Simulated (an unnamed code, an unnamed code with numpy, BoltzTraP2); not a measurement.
# RbCl: polar coupling, polarons and model mobilities

Aim: how strongly do carriers in RbCl couple to the lattice, and what mobility can be expected? The cell was relaxed beforehand at this level; its volume lies 11.1 % under that of the starting entry.

Main program and level: unnamed code; DFT LDA, scalar-relativistic, plane waves, PAW.

### 1. The starting structure

Symmetry: Pm-3m, No. 221, cubic system. Conventional cell: a = 3.785 Å, b = 3.785 Å, c = 3.785 Å, α = 90.00°, β = 90.00°, γ = 90.00°. Rb has 8 Cl at 3.28 Å nearest. Nearest to Cl lie 8 Rb at 3.28 Å. Farther neighbours and most contacts between anions are not listed.

### 2. Tight relaxation

The runs that follow take small differences, which need a base closer to rest than an ordinary relaxation gives.

Input file input.yaml:

```yaml
crystal:
  lattice:
    - [3.7846844794, 0.0, 0.0]
    - [0.0, 3.7846844794, 0.0]
    - [0.0, 0.0, 3.7846844794]
  atoms:
    - { symbol: Rb, position: [0.0, 0.0, 0.0] }
    - { symbol: Cl, position: [0.5, 0.5, 0.5] }
kpoints:
  mp_grid: { grid: [6, 6, 6] }
hamiltonian:
  xc: lda
scf:
  occupations: { method: fixed }
output:
  forces: true
  stress: true
  eigenvalues: true
relax:
  adjacent_minimum: "off"
  f_tol: 0.001
  max_steps: 60
  cell: { stress_tol: 0.01 }
```

The run is started by

```sh
$ dft run input.yaml --threads 2 --pin off --max-ram 5120MiB --backend cpu --events-out ev --progress --plain --runs-dir out
```

Numbers of over 12 decimals in the logs are rounded to 6 here.

What it wrote:

```text
Engine: dft, aarch64-unknown-linux-gnu
Pseudopotentials: kind: paw
Pseudopotential: Rb, paw, valence charge 9, recommended cutoff 420 eV (normal), Rb.paw
Pseudopotential: Cl, paw, valence charge 7, recommended cutoff 420 eV (normal), Cl.paw
Functional definition: SPW92
  exchange = slater_x
  correlation = pw_c
Crystal: 2 atoms, lattice volume = 54.211 Å³
Basis set: ecut = 420 eV, 1021 PW (Γ)
[...]
--- Relaxed structure (1 steps of the walk, 1 accepted, 1 SCFs on fresh bases) ---
  F+E_penalty+E_count = -4218.75142555 eV   max|allowed force component| = 5.588e-31 eV/Å   (the final SCF, on the basis selected at the relaxed cell)
  cell:  # Å, volume = 54.2112 Å³
    - [3.7846844794, 0.0, 0.0]
    - [0.0, 3.7846844794, 0.0]
    - [0.0, 0.0, 3.7846844794]
  atoms:
    - { symbol: Rb, position: [0.0, 0.0, 0.0] }
    - { symbol: Cl, position: [0.5, 0.5, 0.5] }
[key lines of the parts left out:]
SCF converged after 5 iterations
Free energy (F): -4218.751426 eV
Fermi energy:    3.373320 eV
P = ⅓ Tr σ = 0.0077 GPa (0.077 kbar)
```

Wall time 1 s (2 threads of Arm Neoverse V2, shared host); peak memory 0.28 GiB.

Little changed from the start: no atom moved by 0.005 Å and no cell edge by 0.1 %.

Numbers from this step:

```yaml
free_energy: -4218.7514 eV
pressure: 0.007741 GPa
energy_per_atom: -2109.3757 eV
volume_per_atom: 27.11 Å³
vbm_k: 0, -0.5, -0.5
cbm_k: 0, 0, 0
gap_on_the_ground_state_mesh: 5.103 eV
direct_gap_on_the_ground_state_mesh: 5.175 eV
```

### 3. Effective masses

Central differences along 13 directions give the curvature at each extremum. Two step lengths are used, which the caption names.

input.yaml, the sections that differ from step 2:

```yaml
scf:
  occupations: { method: gaussian, width: 0.01 }
  n_extra_bands: 8
output:
  eigenvalues: true
  eigenstates:
    kpoints:
      - [0.0, 0.0, 0.0]
      - [0.00481881, 0.0, 0.0]
      - [0.0, 0.00481881, 0.0]
      - [0.0, 0.0, 0.00481881]
      - [0.003407413, 0.003407413, 0.0]
      - [0.003407413, -0.003407413, 0.0]
      - [0.003407413, 0.0, 0.003407413]
      - [0.003407413, 0.0, -0.003407413]
      [... 204 more points cut here ...]
checkpoint:
  read: start.run
  write: ck
  compress: false
  write_wavefunctions: false
  write_every: 100000
# crystal, kpoints, hamiltonian: as in step 2
# relax: removed
```

What it wrote:

```text
[...]
Crystal: 2 atoms, lattice volume = 54.211 Å³
Basis set: ecut = 420 eV, 1021 PW (Γ)
Bands: 16, of which v1, the nominal top of the filled ones, is band 8 counted from 1 (7 counted from 0)
Symmetry: 48 space group operations
[...]
k-points: 20 of 216
[...]
--- Band table (eV; the first three rows and the last of 20) ---
  k-point 0: bands = [... 4 lower, -4.7975, 3.3015, 3.3015, 3.3015, 8.4765, 9.1777, 9.1777, 14.5799, ... 4 higher]
  k-point 1: bands = [... 4 lower, -4.7694, 2.7377, 3.2538, 3.2538, 9.2266, 9.4251, 9.9217, 14.4002, ... 4 higher]
  k-point 2: bands = [... 4 lower, -4.7122, 1.8569, 3.1542, 3.1542, 10.1132, 10.7764, 11.4639, 13.9687, ... 4 higher]
  k-point 19: bands = [... 4 lower, -5.2562, 1.8056, 1.8056, 1.8056, 13.2524, 13.2524, 13.2524, 13.5354, ... 4 higher]
[key lines of the parts left out:]
SCF converged after 2 iterations
Free energy (F): -4218.751426 eV
Fermi energy:    5.924924 eV
```

Elapsed: 3.4 s, on 2 threads; peak memory 0.32 GiB; 6.6 s of CPU time.

This step gave:

```
gap                             : 5.103 eV
least direct gap at the extrema : 5.175 eV
```

Principal masses from central differences at 0.008 and 0.03 1/Å; none where several bands meet, where no mass tensor could be fitted or where the gap at the point is too small for a parabola. Band extrema:

```csv
band,point,k1,k2,k3,valleys in the zone,degeneracy,E - E_VBM (eV),direct gap there (eV),m1 (m_e),m2 (m_e),m3 (m_e),DOS mass of one valley (m_e),conductivity mass (m_e),non-parabolicity (1/eV)
conduction,Γ,0,0,0,1,1,5.103,5.175,0.34,0.34,0.34,0.34,0.34,-
conduction,M,0,-0.5,-0.5,3,1,5.944,5.944,0.378,0.603,0.603,0.516,0.503,-
valence,M,0,-0.5,-0.5,3,1,0,5.944,0.515,3.66,3.66,1.9,1.2,-
valence,Γ,0,0,0,1,3,-0.0719,5.175,-,-,-,-,-,-
```

The refined gap is 5.103 eV, within a few meV of the value on the ground-state mesh.

### 4. Deformation potentials

Levels of different cells share no zero. Differences between bands need none; single edges are taken against the potential at the nuclei and a deep semicore band.

This step: DFT LDA, scalar-relativistic, plane waves, PAW (unnamed code with numpy post-processing).

Numbers from this step:

- bulk modulus: 26.9 GPa
- conduction volume potential: -3.906 eV, from the deepest semicore band
- valence volume potential: 1.561 eV, from the deepest semicore band
- C11: 52.6 GPa
- C12: 14.1 GPa
- C44: 13.4 GPa
- volume deformation potential of the gap: -5.467 eV, dE_gap/dlnV
- pressure coefficient of the gap: 203.1 meV/GPa

Central differences at +-0.005; hydro per unit volume strain; trig: xy = yz = xz; mean over a degenerate set; potential at the nuclei: smooth potential under a Gaussian of 0.2 Å, mean over atoms; neither reference gives absolute potentials. Deformation, by row:

```
strain        band  point  kx (Å⁻¹)  ky (Å⁻¹)  kz (Å⁻¹)  dE/d(strain), from the electrostatic potential at the nuclei (eV)  the same from the deepest semicore band (eV)  lowest branch less the mean (eV)  highest branch less the mean (eV)
 hydro  conduction      Γ         0         0         0                                                             -4.673                                        -3.906                                 -                                  -
 hydro     valence      M         0     -0.83     -0.83                                                              0.794                                         1.561                                 -                                  -
    zz  conduction      Γ         0         0         0                                                             -4.674                                        -3.903                                 -                                  -
    zz     valence      M         0     -0.83     -0.83                                                              2.342                                         3.113                                 -                                  -
    zz     valence      M     -0.83     -0.83         0                                                             -2.315                                        -1.544                                 -                                  -
  trig  conduction      Γ         0         0         0                                                              0.007                                         0.009                                 -                                  -
  trig     valence      M         0     -0.83     -0.83                                                             -0.005                                        -0.003                                 -                                  -
```

One per cent more volume, by uniform scaling, moves the gap of 5.10 eV by -55 meV.

### 5. Linear response at Γ

The response to fields and displacements at Γ gives ε∞, the Born charges and the optical modes.

This step: DFT LDA, scalar-relativistic, plane waves, PAW (unnamed code).

input.yaml, the sections that differ from step 3:

```yaml
scf:
  occupations: { method: fixed }
output:
  eigenvalues: true
phonons:
  method: dfpt
  dielectric: true
  rigid_motions: translations
# crystal, kpoints, hamiltonian: as in step 3
# checkpoint: removed
```

What it wrote:

```text
[...]
Crystal: 2 atoms, lattice volume = 54.211 Å³
Basis set: ecut = 420 eV, 1021 PW (Γ), exchange–correlation on 54×54×54 points (8 copies of the dense FFT grid, shifted against one another)
Bands: 12, of which v1, the nominal top of the filled ones, is band 8 counted from 1 (7 counted from 0)
[... 1 set-up line as in the run before ...]
k-points: 40 of 216 (irreducible under 8 space group operations, time reversal used)
[...]
optical modes at Γ + LO–TO along q̂ = [1.0000, 0.0000, 0.0000]:
      ω (cm⁻¹)  modes    IR ((D/Å)²/amu)
[...]
optical modes at Γ + LO–TO along q̂ = [0.0000, 1.0000, 0.0000]:
      ω (cm⁻¹)  modes    IR ((D/Å)²/amu)
        120.06      2             2.8010
        182.74      1             1.4005
  optical modes at Γ + LO–TO along q̂ = [0.0000, 0.0000, 1.0000]:
      ω (cm⁻¹)  modes    IR ((D/Å)²/amu)
        120.06      2             2.8010
        182.74      1             1.4005
[key lines of the parts left out:]
SCF converged after 7 iterations
Free energy (F): -4218.751426 eV
Fermi energy:    3.373321 eV
```

Wall time 7.5 s (2 threads); peak memory 0.39 GiB; 14 s of CPU time.

This step gave:

- Γ frequencies: 0, 0, 0, 120.1, 120.1, 120.1 cm⁻¹ (negative: imaginary), no LO-TO term
- point group: m-3m

ε∞:

```
2.90 0.00 0.00
0.00 2.90 0.00
0.00 0.00 2.90
```

ε₀ (ions relaxed, fixed cell):

```
6.73 0.00 0.00
0.00 6.73 0.00
0.00 0.00 6.73
```

Born charge (rows field, columns displacement) (e), principal values of the symmetric part by kind of site:

```
atom  atoms with these values    low  middle   high   mean
 Rb1                        1   1.23    1.23   1.23   1.23
 Cl2                        1  -1.23   -1.23  -1.23  -1.23
```

In full for Rb1:

```
1.23 0.00 0.00
0.00 1.23 0.00
0.00 0.00 1.23
```

Transverse modes. Lines of the infrared spectrum (strongest = 100):

```csv
position (cm⁻¹),label,"IR intensity ((D/A)^2/amu), degenerate modes summed, relative"
120,T1u,100
```

No LO-TO term; unit eigenvectors of the mass-weighted matrix. The modes at Γ (shares of kinetic energy by element, %):

```csv
mode,frequency (cm⁻¹),symmetry,Rb %,Cl %
1,0.0,T1u,71,29
2,0.0,T1u,71,29
3,0.0,T1u,71,29
4,120.1,T1u,29,71
5,120.1,T1u,29,71
6,120.1,T1u,29,71
```

Displacements in mode 5 (120.1 cm⁻¹), the largest set to 1:
```
Rb1  0.00  0.00 -0.41
Cl2  0.00  0.00  1.00
```

The ions raise the dielectric constant from 2.90 to 6.73, as means over the axes. At Γ itself the modes leave out the LO-TO term; with it the longitudinal polar modes lie above their transverse partners.

### 6. Polaron and mobility models

The masses and dielectric data now enter closed formulas: Feynman's polaron for polar coupling, and, with the potentials and the stiffness, relaxation times for acoustic, polar and impurity scattering.

This step: DFT LDA, scalar-relativistic, plane waves, PAW (unnamed code with numpy post-processing).

Numbers from this step:

```yaml
electron_hydrogenic_level: 102 meV, effective-mass donor or acceptor, conductivity mass and static constant
electron_bohr_radius: 10.5 Å
```

Parabolic valleys; elastic rates added, polar scattering with in-scattering (Rode's ladder). Electrons at 300 K, model:

```
n = N_ionised (cm^-3)  mobility (cm²/Vs)  |S| (uV/K)  conductivity (S/cm)  power factor (uW/cm K²)
              1.00e15               42.5         947               0.0068                  0.00611
              1.00e16               42.2         750               0.0675                    0.038
              1.00e17               40.7         555                0.652                    0.201
              1.00e18               37.3         367                 5.97                    0.803
              1.00e19               36.2         187                   58                     2.02
              1.00e20               40.7          58                  652                     2.19
```

Isotropic Froehlich model, one effective LO mode; binding, v, w, mass and radius near 0 K, while the mobility takes v and w at 300 K. Polarons, by row:

| carrier | Froehlich alpha | alpha hw (meV) | Feynman binding energy (meV) | v | w | model mass v²/w² (band masses) | radius (Å) | Hellwarth mobility at 300 K (cm²/Vs) |
| --- | --- | --- | --- | --- | --- | --- | --- | --- |
| electron | 2.8 | 63.4 | 66.4 | 3.34 | 2.54 | 1.73 | 32.4 | 24.3 |
| hole | 6.62 | 150 | 173 | 5.37 | 1.65 | 10.6 | 7.38 | 1.12 |

300 K, model. Mobility, electron, mobility against carriers:

| carriers (cm^-3) | mobility, electron, mobility (cm²/Vs) |
| --- | --- |
| 1.0e15 | 42.5 |
| 1.0e16 | 42.2 |
| 1.0e17 | 40.7 |
| 1.0e18 | 37.3 |
| 1.0e19 | 36.2 |
| 1.0e20 | 40.7 |

Models at n = N_ionised = 1e16 cm^-3; no intervalley or optical deformation scattering. Electron mobility against temperature; values in cm²/Vs:

```
temperature (K)  Hellwarth polaron  acoustic  polar optical  impurity  total
            100               82.3     14700            345      5330    282
            150               43.6      8030            120      8370    111
            200               32.4      5220           70.7     11700   67.9
            300               24.3      2840           43.3     18900   42.2
            400               20.8      1840           34.3     26900   33.4
            500               18.8      1320           29.7     35500   28.7
            700               16.3       797           24.6     54300   23.6
```

Models at n = N_ionised = 1e16 cm^-3; no intervalley or optical deformation scattering. The hole mobility, Hellwarth polaron by temperature:

```
temperature (K)  hole mobility, Hellwarth polaron (cm²/Vs)
            100                                       3.56
            150                                       1.68
            200                                       1.28
            300                                       1.12
            400                                        1.1
            500                                       1.09
            700                                       1.08
```

Formulas: α = (e²/4πε₀ħ)(1/ε∞ − 1/ε₀)√(m/2ħω) with the density-of-states mass of one valley; Feynman's variational v and w at temperature (Ōsaka), with Hellwarth's mobility on the conductivity mass; acoustic rate ∝ D² kT g(E)/C; Brooks–Herring impurities; elastic rates added at each energy, and the polar term solved with its in-scattering on Rode's ladder of energies E ± ħω; hydrogenic level 13.6 eV · m/ε₀² on the conductivity mass. The relaxation-time rows were computed again from the same inputs, since a first pass had left out the in-scattering and read low.

The models took:

| Quantity | Value |
| --- | --- |
| masses from | DFT LDA, scalar-relativistic, plane waves, PAW  |
| coupling from | DFT LDA, scalar-relativistic, plane waves, PAW  |
| ε∞ | 2.903  |
| ε static | 6.726  |
| LO energy | 22.66 meV, effective (Hellwarth-Biaggio B) |
| longitudinal modulus | 47.9 GPa |
| potential reference | deepest semicore band  |
| electron DOS mass | 0.34 m_e, one valley and band |
| electron conductivity mass | 0.34 m_e |
| electron valleys or bands | 1  |
| electron deformation potential | 3.91 eV (0.5 at least) |
| hole DOS mass | 1.9 m_e, one valley and band |
| hole conductivity mass | 1.2 m_e |
| hole valleys or bands | 3  |

### 7. What came out

- electron polaron: α = 2.8, binding 66.4 meV, Hellwarth mobility (polar modes) 24.3 cm²/Vs at 300 K
- hole polaron: α = 6.62, binding 173 meV, Hellwarth mobility (polar modes) 1.12 cm²/Vs at 300 K
- electron mobility, model, 300 K, 1e17 cm⁻³: 40.7 cm²/Vs
- electron hydrogenic level: 102 meV, effective-mass donor or acceptor, conductivity mass and static constant
- electron bohr radius: 10.5 Å

In words: The relaxation-time mobilities include in-scattering, computed again from the inputs after a first pass without it. The electron couples with intermediate strength, and forms a large polaron of raised mass. The hole couples strongly (α over 6): the continuum model fails near the lattice spacing, and a small polaron is likely. No relaxation-time mobility is given for the hole: its polar coupling is too strong for a scattering picture. The continuum model cannot tell whether a carrier traps itself on a few atoms, as holes do in many halides and oxides. Two models stand side by side: the polaron model dresses the carrier and counts polar modes alone, while the relaxation-time model keeps the bare mass and adds acoustic and impurity scattering, so their mobilities need not agree. Hellwarth's formula also reads low where kT is well under the phonon energy, by about 3kT/2ħω. For electrons at 300 K and 1e16 cm⁻³ the polar optical scattering limits the model's mobility. These are closed-form models on parabolic, isotropic bands, good for trends. They leave out intervalley, optical deformation and piezoelectric scattering, so where polar coupling is weak the mobilities can be several times too high, for holes up to ten times. Semilocal functionals usually give gaps that are too small, and light masses that are too light along with them. Spin–orbit coupling is left out, which can shift and split bands of the heavier elements.

[Launcher and loader lines and one remark on files are left out of these logs.]

[Logs are printed without paths, hosts, clocks, repeated set-up lines and the standing remarks that a program may print on its own settings, such as how far it seeks lower states.]

[Hosts, paths, dates, database ids (printed as entryN), source tags and the programs' standing remarks are cut or masked in the printed files.]
